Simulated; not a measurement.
# Calculated records

## Phonon-limited resistivity of In2Au (Fm-3m)

It takes space group Fm-3m (No. 225, cubic). The conventional cell has a = 6.538 Å, b = 6.538 Å, c = 6.538 Å, α = 90.00°, β = 90.00°, γ = 90.00°. Nearest to In lie 4 Au at 2.83 Å. Nearest to Au lie 8 In at 2.83 Å. Farther neighbours are not listed.

```xyz
3
Lattice="0.0000 3.2691 3.2691 3.2691 0.0000 3.2691 3.2691 3.2691 0.0000" Properties=species:S:1:pos:R:3 pbc="T T T"
In    1.6345    1.6345    1.6345
In    4.9036    4.9036    4.9036
Au    0.0000    0.0000    0.0000
```

```
method                                          : DFT PBEsol, scalar-relativistic, plane waves, PAW
program                                         : unnamed code
settings of one run                             : cutoff 420 eV, 9×9×9 k-mesh, Methfessel-Paxton occupations, smearing width 0.2 eV, 12×12×12 scattering mesh, 3×3×3 q-mesh
cost                                            : 6 runs, 7 min in all on 8 threads of Arm Neoverse V1, shared host (the runs of this entry)
notes                                           : The resistivity is not converged: the component that moves most changes by 49 % between the two finest meshes at 300 K. No spin–orbit coupling, which matters for Au. In the run quoted no mode is imaginary at the wavevectors of the 3×3×3 mesh; wavevectors off that mesh are interpolated. Only scattering by harmonic phonons counts; impurities, grain boundaries and thermal expansion are left out.
run                                             : PBEsol, q 3×3×3, k 9×9×9, scattering 12×12×12
coupling constant λ                             : 0.382
log mean phonon energy ħω_log                   : 8.17 meV
states at the Fermi level                       : 0.511 states/eV/spin/cell
resistivity at 300 K                            : 8.44 μΩ cm
Drude plasma energy                             : 7.01 eV
resistivity times mean free path                : 11.9 × 10⁻¹⁶ Ω m²
Hall coefficient at 300 K                       : 17 × 10⁻¹¹ m³/C
change between its two finest scattering meshes : λ 2 %, resistivity at 300 K 49 %
time of that run                                : 5.6 min
```

On the last rung that gave a resistivity at the base settings (q 3×3×3, k 9×9×9, scattering 12×12×12), In2Au (Fm-3m) has λ = 0.38 and a phonon-limited resistivity of 8.44 μΩ cm at 300 K.

[Logs are printed without paths, hosts, clocks, repeated set-up lines and the standing remarks that a program may print on its own settings, such as how far it seeks lower states.]

[Hosts, paths, dates, database ids (printed as entryN), source tags and the programs' standing remarks are cut or masked in the printed files.]
